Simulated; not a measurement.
# Optical response of a layer of SnS2 (model structure)

Wanted: the polarisability per area and the absorbance of a SnS2 (model structure) sheet. The cell was made here by substitution or stacking, whether or not such a phase is known.

Program: an electronic-structure code. Level of theory: DFT, PBE, plane-wave PAW, default files, scalar-relativistic, independent-particle optical response without local fields. Results are calculated unless marked as measured.

### 1. The starting structure

The cell holds 3 atoms: 1 Sn and 2 S. Cell: a = 3.250 Å, b = 3.250 Å, c = 29.124 Å, α = 90.0°, β = 90.0°, γ = 60.0°. All Ti replaced by Sn in a single layer of TiS2. Vacuum lies along c. The height across the vacuum is the one that the program set for its solve, not the one typed.

### 2. Relaxation

Spectra hang on bond lengths, so the cell is first brought to its minimum.

This step: DFT, PBE, plane-wave PAW, default files, scalar-relativistic, relaxation.

input.yaml reads:

```yaml
crystal:
  lattice:
    - [3.24957905, 0.0, 0.0]
    - [1.62491352, 2.81414642, 0.0]
    - [0.0, 0.0, 18.80506101]
  atoms:
    - { symbol: Sn, position: [0.0, 0.0, 0.5000806] }
    - { symbol: S, position: [0.33278501, 0.33278501, 0.57077285] }
    - { symbol: S, position: [0.66604039, 0.66604039, 0.42922715] }
  periodic: [true, true, false]
kpoints:
  mp_grid: { grid: [9, 9, 1] }
scf:
  occupations: { method: fermi_dirac, width: 0.05 }
hamiltonian:
  xc: pbe
  pseudopotentials: { kind: paw }
output:
  forces: true
  stress: true
relax:
  f_tol: 0.02
  max_steps: 50
  cell: {}
```

Started as:

```bash
> dft run input.yaml --threads 4 --pin off --max-ram 8192MiB --backend cpu --events-out ev --progress --plain --runs-dir out
```

Numbers of over 12 decimals in the logs are rounded to 6 here.

The log of the run:

```text
Warning: crystal.periodic: the lattice vector that does not repeat stood 0.000° off the slab's normal, 18.805 Å along it as the deck builds it. The run solves the slab on a vector along the normal, 29.124 Å long, with every atom where it was (on the deck's vector they left 16.14 Å outside them, and the widest stretch free of ions among them is 1.33 Å). A fractional position that the run reports is one of the run's ce [...]
crystal.periodic: the lattice vector that does not repeat stood 0.000° off the slab's normal, 18.805 Å along it as the deck builds it. The run solves the slab on a vector along the normal, 29.124 Å long, with every atom where it was (on the deck's vector they left 16.14 Å outside them, and the widest stretch free of ions among them is 1.33 Å). A fractional position that the run reports is one of the run's cell, which [...]
Engine: dft, x86_64-unknown-linux-gnu
Pseudopotentials: kind: paw
Pseudopotential: Sn, paw, valence charge 14, recommended cutoff 420 eV (normal), Sn.paw
Pseudopotential: S, paw, valence charge 6, recommended cutoff 420 eV (normal), S.paw
Functional definition: PBE
  parameter kappa = 0.804
  parameter beta = 0.066725
  exchange = pbe_x(kappa = kappa, mu = beta*pi^2/3)
  correlation = pbe_c(beta = beta)
Crystal: 3 atoms, lattice volume = 266.329 Å³
Basis set: ecut = 420 eV, 5317 PW (Γ), exchange–correlation on 48×48×400 points (8 copies of the dense FFT grid, shifted against one another)
Bands: 17, of which v1, the nominal top of the filled ones, is band 13 counted from 1 (12 counted from 0)
Symmetry: 2 space group operations
Space group: Cm (ITA 8), of the structure as read, at distance tolerance 6.4e-5 Å
k-points: 25 of 81 (time reversal used)
Non-local potential: Sn, projectors of the file, l = 0: 2, l = 1: 2, l = 2: 2, l = 3: 2
Non-local potential: S, projectors of the file, l = 0: 2, l = 1: 2, l = 2: 2
PAW form: soft (Blöchl's): semilocal exchange-correlation on the pseudo side does not see the compensation charge
PAW one-centre angular grid: Sn, 590 points (default); XC on 64 Gauss nodes
PAW one-centre angular grid: S, 110 points (default); XC on 64 Gauss nodes
Initial density: superposition of atomic densities (neutral atoms: chi_scale 0, normalization atom), corrected by the library's trained network
Initial wavefunctions: pseudopotential atomic-orbital guess
Functional: x = pbe(κ = 0.804, μ = 0.219515), c = pbe(β = 0.066725)
SCF iter   1: F=—  HF=-7826.488261 eV  |F-HF|=—  |Δ(HF+E_count)|=         —  Δρ=1.11e-3  dr2=3.57e-3  ethr=1.77e-3  ⟨swp⟩=17.6  Hψ=5115  notcnv=0
preconditioner: auto → none  [insulator: Δε(μ)=2.140 eV  Ē_g=17.492 eV  σ=0.050 eV  W_gap=1.00  n_scr=16 (ndim 8)  ℏωp=11.6 eV  f_vac=0.775  D(μ)=0.00/eV (n_scr^D=0)  ε∞_Penn≈1.4]
SCF iter   2: F=—  HF=-7826.486298 eV  |F-HF|=—  |Δ(HF+E_count)|=   1.96e-3  Δρ=6.16e-4  dr2=1.28e-3  ethr=1.37e-5  ⟨swp⟩=3.8  Hψ=1570  notcnv=0
SCF iter   3: F=—  HF=-7826.486688 eV  |F-HF|=—  |Δ(HF+E_count)|=   3.90e-4  Δρ=2.65e-4  dr2=3.78e-4  ethr=4.93e-6  ⟨swp⟩=3.9  Hψ=1003  notcnv=0
SCF iter   4: F=—  HF=-7826.487167 eV  |F-HF|=—  |Δ(HF+E_count)|=   4.80e-4  Δρ=1.12e-4  dr2=1.27e-4  ethr=1.46e-6  ⟨swp⟩=4.1  Hψ=1080  notcnv=0
SCF iter   5: F=—  HF=-7826.487281 eV  |F-HF|=—  |Δ(HF+E_count)|=   1.14e-4  Δρ=8.23e-5  dr2=1.53e-4  ethr=4.89e-7  ⟨swp⟩=4.2  Hψ=984  notcnv=0
SCF iter   6: F=—  HF=-7826.487284 eV  |F-HF|=—  |Δ(HF+E_count)|=   2.82e-6  Δρ=4.20e-5  dr2=2.24e-5  ethr=4.89e-7  ⟨swp⟩=2.2  Hψ=514  notcnv=0
SCF iter   7: F=—  HF=-7826.487162 eV  |F-HF|=—  |Δ(HF+E_count)|=   1.22e-4  Δρ=1.20e-5  dr2=7.15e-7  ethr=8.62e-8  ⟨swp⟩=3.6  Hψ=1004  notcnv=0
SCF iter   8: F=-7826.487163 eV  HF=-7826.487163 eV  |F-HF|=6.65e-8  |Δ(HF+E_count)|=   1.01e-6  Δρ=5.26e-6  dr2=7.08e-8  ethr=3.85e-10  ⟨swp⟩=6.5  Hψ=2777  notcnv=0
SCF 1 converged in 8 iterations: F = -7826.487163 eV  dr2 = 7.08e-8
  greatest PAW one-centre occupation: 0.994 electrons in one spin orbital (limit 2), on the Sn atom at site 0 (counted from 0), in its partial waves of l = 2
relax step   1: F+E_penalty+E_count = -7826.48716298 eV  Δ(F+E_penalty+E_count) = +0.000e0 eV  max|allowed force component| = 6.084e0 eV/Å  Δτ_max = 0.0000 Å  P = +35.397 N/m  Ω = 266.329 Å³  fix = [c, alpha, beta]  reactions: c +0.000 N/m; alpha -0.000, beta -0.000 N/m/rad  (8 SCF iters, dr2 threshold 1.00e-7 eV, accepted)
Crystal: 3 atoms, lattice volume = 278.772 Å³
Basis set: ecut = 420 eV, 5533 PW (Γ), exchange–correlation on 48×48×400 points (8 copies of the dense FFT grid, shifted against one another)
Initial density: handed on by an earlier stage of this run
Initial wavefunctions: those handed on with the density
iter 1 solved again at ethr=7.96e-4 eV; its pass at ethr=3.10e-3 eV (dr2=2.07e-1 eV) is discarded
SCF iter   1: F=—  HF=-7828.569502 eV  |F-HF|=—  |Δ(HF+E_count)|=         —  Δρ=6.62e-3  dr2=2.08e-1  ethr=7.96e-4  ⟨swp⟩=1.8  Hψ=4482  notcnv=0
preconditioner: auto → none  [insulator: Δε(μ)=1.471 eV  Ē_g=16.547 eV  σ=0.050 eV  W_gap=1.00  n_scr=16 (ndim 8)  ℏωp=11.3 eV  f_vac=0.761  D(μ)=0.00/eV (n_scr^D=0)  ε∞_Penn≈1.5]
SCF iter   2: F=—  HF=-7828.535561 eV  |F-HF|=—  |Δ(HF+E_count)|=   3.39e-2  Δρ=3.12e-3  dr2=9.70e-2  ethr=7.96e-4  ⟨swp⟩=4.8  Hψ=997  notcnv=0  defer=1
SCF iter   3: F=—  HF=-7828.514590 eV  |F-HF|=—  |Δ(HF+E_count)|=   2.10e-2  Δρ=1.83e-3  dr2=1.11e-2  ethr=3.73e-4  ⟨swp⟩=3.9  Hψ=908  notcnv=0
SCF iter   4: F=—  HF=-7828.514553 eV  |F-HF|=—  |Δ(HF+E_count)|=   3.61e-5  Δρ=9.23e-4  dr2=1.38e-2  ethr=4.28e-5  ⟨swp⟩=3.0  Hψ=932  notcnv=0
SCF iter   5: F=—  HF=-7828.513145 eV  |F-HF|=—  |Δ(HF+E_count)|=   1.41e-3  Δρ=5.20e-4  dr2=1.07e-3  ethr=4.28e-5  ⟨swp⟩=2.8  Hψ=622  notcnv=0
SCF iter   6: F=—  HF=-7828.513174 eV  |F-HF|=—  |Δ(HF+E_count)|=   2.87e-5  Δρ=1.78e-4  dr2=1.18e-4  ethr=4.12e-6  ⟨swp⟩=2.9  Hψ=690  notcnv=0
SCF iter   7: F=—  HF=-7828.513145 eV  |F-HF|=—  |Δ(HF+E_count)|=   2.89e-5  Δρ=4.20e-5  dr2=7.33e-6  ethr=4.53e-7  ⟨swp⟩=3.5  Hψ=816  notcnv=0
SCF iter   8: F=—  HF=-7828.513145 eV  |F-HF|=—  |Δ(HF+E_count)|=   3.28e-8  Δρ=1.36e-5  dr2=1.03e-6  ethr=2.82e-8  ⟨swp⟩=3.0  Hψ=831  notcnv=0
SCF iter   9: F=-7828.513145 eV  HF=-7828.513145 eV  |F-HF|=5.70e-8  |Δ(HF+E_count)|=   1.48e-7  Δρ=3.68e-6  dr2=6.93e-8  ethr=1.15e-9  ⟨swp⟩=7.6  Hψ=2155  notcnv=0
SCF 2 converged in 9 iterations: F = -7828.513145 eV  dr2 = 6.93e-8
[...]
SCF iter   4: F=—  HF=-7829.185739 eV  |F-HF|=—  |Δ(HF+E_count)|=   4.75e-4  Δρ=2.59e-4  dr2=7.10e-4  ethr=1.06e-5  ⟨swp⟩=3.0  Hψ=687  notcnv=0
SCF iter   5: F=—  HF=-7829.185807 eV  |F-HF|=—  |Δ(HF+E_count)|=   6.75e-5  Δρ=2.24e-4  dr2=1.14e-3  ethr=2.73e-6  ⟨swp⟩=3.1  Hψ=714  notcnv=0
SCF iter   6: F=—  HF=-7829.185694 eV  |F-HF|=—  |Δ(HF+E_count)|=   1.12e-4  Δρ=9.23e-5  dr2=1.07e-4  ethr=2.73e-6  ⟨swp⟩=1.8  Hψ=486  notcnv=0
SCF iter   7: F=—  HF=-7829.185617 eV  |F-HF|=—  |Δ(HF+E_count)|=   7.79e-5  Δρ=2.06e-5  dr2=1.40e-6  ethr=4.12e-7  ⟨swp⟩=2.6  Hψ=669  notcnv=0
SCF iter   8: F=-7829.185618 eV  HF=-7829.185618 eV  |F-HF|=2.98e-8  |Δ(HF+E_count)|=   1.02e-6  Δρ=8.46e-6  dr2=1.84e-7  ethr=1.15e-9  ⟨swp⟩=8.4  Hψ=2343  notcnv=0
SCF 3 converged in 8 iterations: F = -7829.185618 eV  dr2 = 1.84e-7
  greatest PAW one-centre occupation: 0.993 electrons in one spin orbital (limit 2), on the Sn atom at site 0 (counted from 0), in its partial waves of l = 2
relax step   3: F+E_penalty+E_count = -7829.18561753 eV  Δ(F+E_penalty+E_count) = -6.725e-1 eV  max|allowed force component| = 6.730e-1 eV/Å  Δτ_max = 0.0249 Å  P = +8.012 N/m  Ω = 306.313 Å³  energy of the carried Pulay correction = -6.607e-3 eV  fix = [c, alpha, beta]  reactions: c +0.000 N/m; alpha -0.000, beta -0.000 N/m/rad  (8 SCF iters, dr2 threshold 3.00e-7 eV, accepted)
[...]
relax step   4: F+E_penalty+E_count = -7829.44384578 eV  Δ(F+E_penalty+E_count) = -2.582e-1 eV  max|allowed force component| = 1.693e-1 eV/Å  Δτ_max = 0.0141 Å  P = +1.995 N/m  Ω = 332.902 Å³  energy of the carried Pulay correction = -1.052e-2 eV  fix = [c, alpha, beta]  reactions: c +0.000 N/m; alpha -0.000, beta -0.000 N/m/rad  (8 SCF iters, dr2 threshold 3.00e-7 eV, accepted)
[...]
relax step   5: F+E_penalty+E_count = -7829.46525282 eV  Δ(F+E_penalty+E_count) = -2.141e-2 eV  max|allowed force component| = 3.123e-2 eV/Å  Δτ_max = 0.0055 Å  P = +0.347 N/m  Ω = 342.552 Å³  energy of the carried Pulay correction = -1.185e-2 eV  fix = [c, alpha, beta]  reactions: c +0.000 N/m; alpha -0.000, beta -0.000 N/m/rad  (7 SCF iters, dr2 threshold 3.00e-7 eV, accepted)
[...]
relax step   6: F+E_penalty+E_count = -7829.46574230 eV  Δ(F+E_penalty+E_count) = -4.895e-4 eV  max|allowed force component| = 2.653e-3 eV/Å  Δτ_max = 0.0007 Å  P = +0.005 N/m  Ω = 344.666 Å³  energy of the carried Pulay correction = -1.214e-2 eV  fix = [c, alpha, beta]  reactions: c +0.000 N/m; alpha -0.000, beta -0.000 N/m/rad  (6 SCF iters, dr2 threshold 1.88e-7 eV, accepted)
[...]
relax step   7: F+E_penalty+E_count = -7829.47766935 eV  Δ(F+E_penalty+E_count) = -1.193e-2 eV  max|allowed force component| = 9.920e-3 eV/Å  Δτ_max = 0.0000 Å  P = +0.091 N/m  Ω = 344.666 Å³  fix = [c, alpha, beta]  reactions: c +0.000 N/m; alpha -0.000, beta -0.000 N/m/rad  stress off target by 9.14e-2 N/m on what of the cell is left free  SCF on the basis re-selected at this cell (its energy is not comparable with the rows above)  (8 SCF iters)
[...]
relax step   8: F+E_penalty+E_count = -7829.47768954 eV  Δ(F+E_penalty+E_count) = -2.019e-5 eV  max|allowed force component| = 1.937e-2 eV/Å  Δτ_max = 0.0047 Å  P = +0.016 N/m  Ω = 345.664 Å³  energy of the carried Pulay correction = -5.043e-5 eV  fix = [c, alpha, beta]  reactions: c +0.000 N/m; alpha -0.000, beta -0.000 N/m/rad  (6 SCF iters, dr2 threshold 1.30e-8 eV, accepted)
iter 1 solved again at ethr=1.04e-6 eV; its pass at ethr=3.10e-3 eV (dr2=2.71e-4 eV) is discarded
SCF iter   1: F=—  HF=-7829.477781 eV  |F-HF|=—  |Δ(HF+E_count)|=         —  Δρ=2.98e-6  dr2=1.87e-8  ethr=1.04e-6  ⟨swp⟩=4.4  Hψ=5831  notcnv=0
eigensolver tolerance schedule: the retry pair's looser diagonalisation over-reported the residual by 14482.64 of it (diagonalisation noise at an unbounded share of the residual, at the tolerance the schedule requests for it); recorded, not acted on — ethr = c·dr2/N_el stays at c = 1.0e-1
preconditioner: auto → none  [insulator: Δε(μ)=1.645 eV  Ē_g=15.893 eV  σ=0.050 eV  W_gap=1.00  n_scr=16 (ndim 8)  ℏωp=10.2 eV  f_vac=0.767  D(μ)=0.00/eV (n_scr^D=0)  ε∞_Penn≈1.4]
SCF iter   2: F=—  HF=-7829.477734 eV  |F-HF|=—  |Δ(HF+E_count)|=   4.67e-5  Δρ=1.68e-6  dr2=2.84e-8  ethr=7.19e-11  ⟨swp⟩=5.9  Hψ=1697  notcnv=0
SCF iter   3: F=—  HF=-7829.477734 eV  |F-HF|=—  |Δ(HF+E_count)|=   2.29e-7  Δρ=1.53e-6  dr2=5.55e-8  ethr=7.19e-11  ⟨swp⟩=3.0  Hψ=800  notcnv=0
SCF iter   4: F=—  HF=-7829.477734 eV  |F-HF|=—  |Δ(HF+E_count)|=   9.21e-8  Δρ=8.27e-7  dr2=6.82e-9  ethr=7.19e-11  ⟨swp⟩=2.1  Hψ=494  notcnv=0
SCF iter   5: F=—  HF=-7829.477735 eV  |F-HF|=—  |Δ(HF+E_count)|=   2.21e-7  Δρ=3.08e-7  dr2=8.86e-10  ethr=2.62e-11  ⟨swp⟩=2.1  Hψ=634  notcnv=0
SCF iter   6: F=—  HF=-7829.477735 eV  |F-HF|=—  |Δ(HF+E_count)|=   4.23e-8  Δρ=6.61e-8  dr2=2.39e-11  ethr=3.41e-12  ⟨swp⟩=3.0  Hψ=846  notcnv=0
SCF iter   7: F=-7829.477735 eV  HF=-7829.477735 eV  |F-HF|=1.31e-10  |Δ(HF+E_count)|=   7.20e-9  Δρ=1.17e-8  dr2=3.55e-13  ethr=1.00e-12  ⟨swp⟩=9.2  Hψ=2612  notcnv=0
SCF 9 converged in 7 iterations: F = -7829.477735 eV  dr2 = 3.55e-13
relax step   9: F+E_penalty+E_count = -7829.47773471 eV  Δ(F+E_penalty+E_count) = -4.517e-5 eV  max|allowed force component| = 1.929e-2 eV/Å  Δτ_max = 0.0000 Å  P = +0.016 N/m  Ω = 345.664 Å³  fix = [c, alpha, beta]  reactions: c +0.000 N/m; alpha -0.000, beta -0.000 N/m/rad  stress off target by 1.63e-2 N/m on what of the cell is left free  SCF on the basis re-selected at this cell (its energy is not comparable with the rows above)  (7 SCF iters)
basis re-selected at this cell: Δ(F+E_penalty+E_count) = -4.517e-5 eV, ΔP = +0.000 N/m vs the last step (what re-selecting the basis moved, of the pressure what is left beyond the Pulay correction that the steps carried, after the strain that the cell walked since its last selection, with what the two solves' SCF thresholds leave and, on support functions, any second-order correction that the steps lacked; it is no m [...]
SCF converged after 7 iterations
Free energy (F): -7829.477735 eV
Harris-Foulkes:  -7829.477735 eV  (|F-HF|=1.31e-10)
Internal energy: -7829.477735 eV  (E = F + TS)
E sigma→0 (E₀):  -7829.477735 eV
Entropy (-TS):   -0.000000 eV (-0.000 meV/atom)
Fermi energy:    -6.004321 eV
--- Per-component energies (eV) ---
  E_band       = -458.882456
  E_kinetic    = 399.133964
  E_local      = -31963.038054  (includes V_loc(G=0)·N_el)
  E_nonlocal   = 26.844356
  E_hartree    = 15860.411359
  E_xc         = -574.036032
  E_vxc        = -267.812462  (∫ρ·V_xc dr)
  E_paw        = -5343.143298  (= ΣΔE_a)
  E_vpaw       = -374.833004  (= ΣTr[D̂ρ^β])
  E_aug_tail   = 0.000003  (compensation charges beyond the density's cutoff)
  E_ewald      = 13764.349969
  E_smearing   = -0.000000  (= −TS)
  E_closure    = -0.000000  (closes the sum)
  Σ components = -7829.477735   (vs F -7829.477735, Δ=0.00e0)
--- Forces (eV/Å), atoms counted from 1 ---
  atom   1  Sn    -0.00002011    -0.00001161     0.00007058
  atom   2  S      0.00002376     0.00001372     0.01922071
  atom   3  S     -0.00000360    -0.00000208    -0.01929183
  max |Σ_I F_I| component: 5.37e-7 eV/Å
--- 2D stress c σ (N/m, compression-positive) ---
        0.016274      -0.000018       0.000000
       -0.000018       0.016295       0.000000
        0.000000       0.000000       0.000000
  P = ½ c Tr σ = 0.0163 N/m
--- Relaxed structure (7 steps of the walk, 7 accepted, 2 SCFs on fresh bases) ---
  F+E_penalty+E_count = -7829.47773471 eV   max|allowed force component| = 1.929e-2 eV/Å   (the final SCF, on the basis selected at the relaxed cell)
  cell:  # Å, volume = 345.6637 Å³
    - [3.702026, -8.020814376179327e-5, 0]
    - [1.851085, 3.206007, 0]
    - [0, 0, 29.123551]
  atoms:
    - { symbol: Sn, position: [-0.000391116, -0.000391116, 0.322867] }
    - { symbol: S, position: [0.332941, 0.332941, 0.373558] }
    - { symbol: S, position: [0.666276, 0.666276, 0.272177] }
```

The job ended after 18 s (4 threads of Intel Xeon 6975P-C (Granite Rapids), shared host; peak memory 0.63 GiB).

With the open boundary the program solves in a cell lengthened to 29.1 Å along the normal; volumes below are of that cell.

Relaxation path:

```
step  energy less that of the first step (eV)  largest force component (eV/Å)  volume (Å³)
   1                                   0.0000                          6.0839       266.33
   2                                  -2.0260                          1.2493       278.77
   3                                  -2.6985                          0.6730       306.31
   4                                  -2.9567                          0.1693       332.90
   5                                  -2.9781                          0.0312       342.55
   6                                  -2.9786                          0.0027       344.67
  7*                                  -2.9905                          0.0099       344.67
   8                                  -2.9905                          0.0194       345.66
  9*                                  -2.9906                          0.0193       345.66
```

Relaxation steps marked * repeat the geometry before them on a plane-wave basis chosen anew for their cell, so energy and pressure can jump there.

The run keeps the 2 symmetry operations that it works with, so distortions that break them were not tested.

```
cell as run  before  after   change
      a (Å)   3.250  3.702  +13.9 %
      b (Å)   3.250  3.702  +13.9 %
```

The atoms that moved most (Å, along periodic axes as changes of fractional coordinates times the final cell, across vacuum about the mean position):

```
atom     dx     dy      dz  length
  S2  0.001  0.000   0.146   0.146
  S3  0.001  0.001  -0.145   0.145
```

Final coordinates:

```xyz
3
Lattice="3.7020 -0.0001 0.0000 1.8511 3.2060 0.0000 0.0000 0.0000 29.1236" Properties=species:S:1:pos:R:3
Sn   -0.0022   -0.0013    9.4030
S     1.8489    1.0674   10.8793
S     3.6999    2.1360    7.9268
```

The relaxation ends with a largest force component of 0.019 eV/Å.

[end of part 1 of 3]

[Logs are printed without paths, hosts, clocks, repeated set-up lines and the standing remarks that a program may print on its own settings, such as how far it seeks lower states.]

[Hosts, paths, dates, database ids (printed as entryN), source tags and the programs' standing remarks are cut or masked in the printed files.]
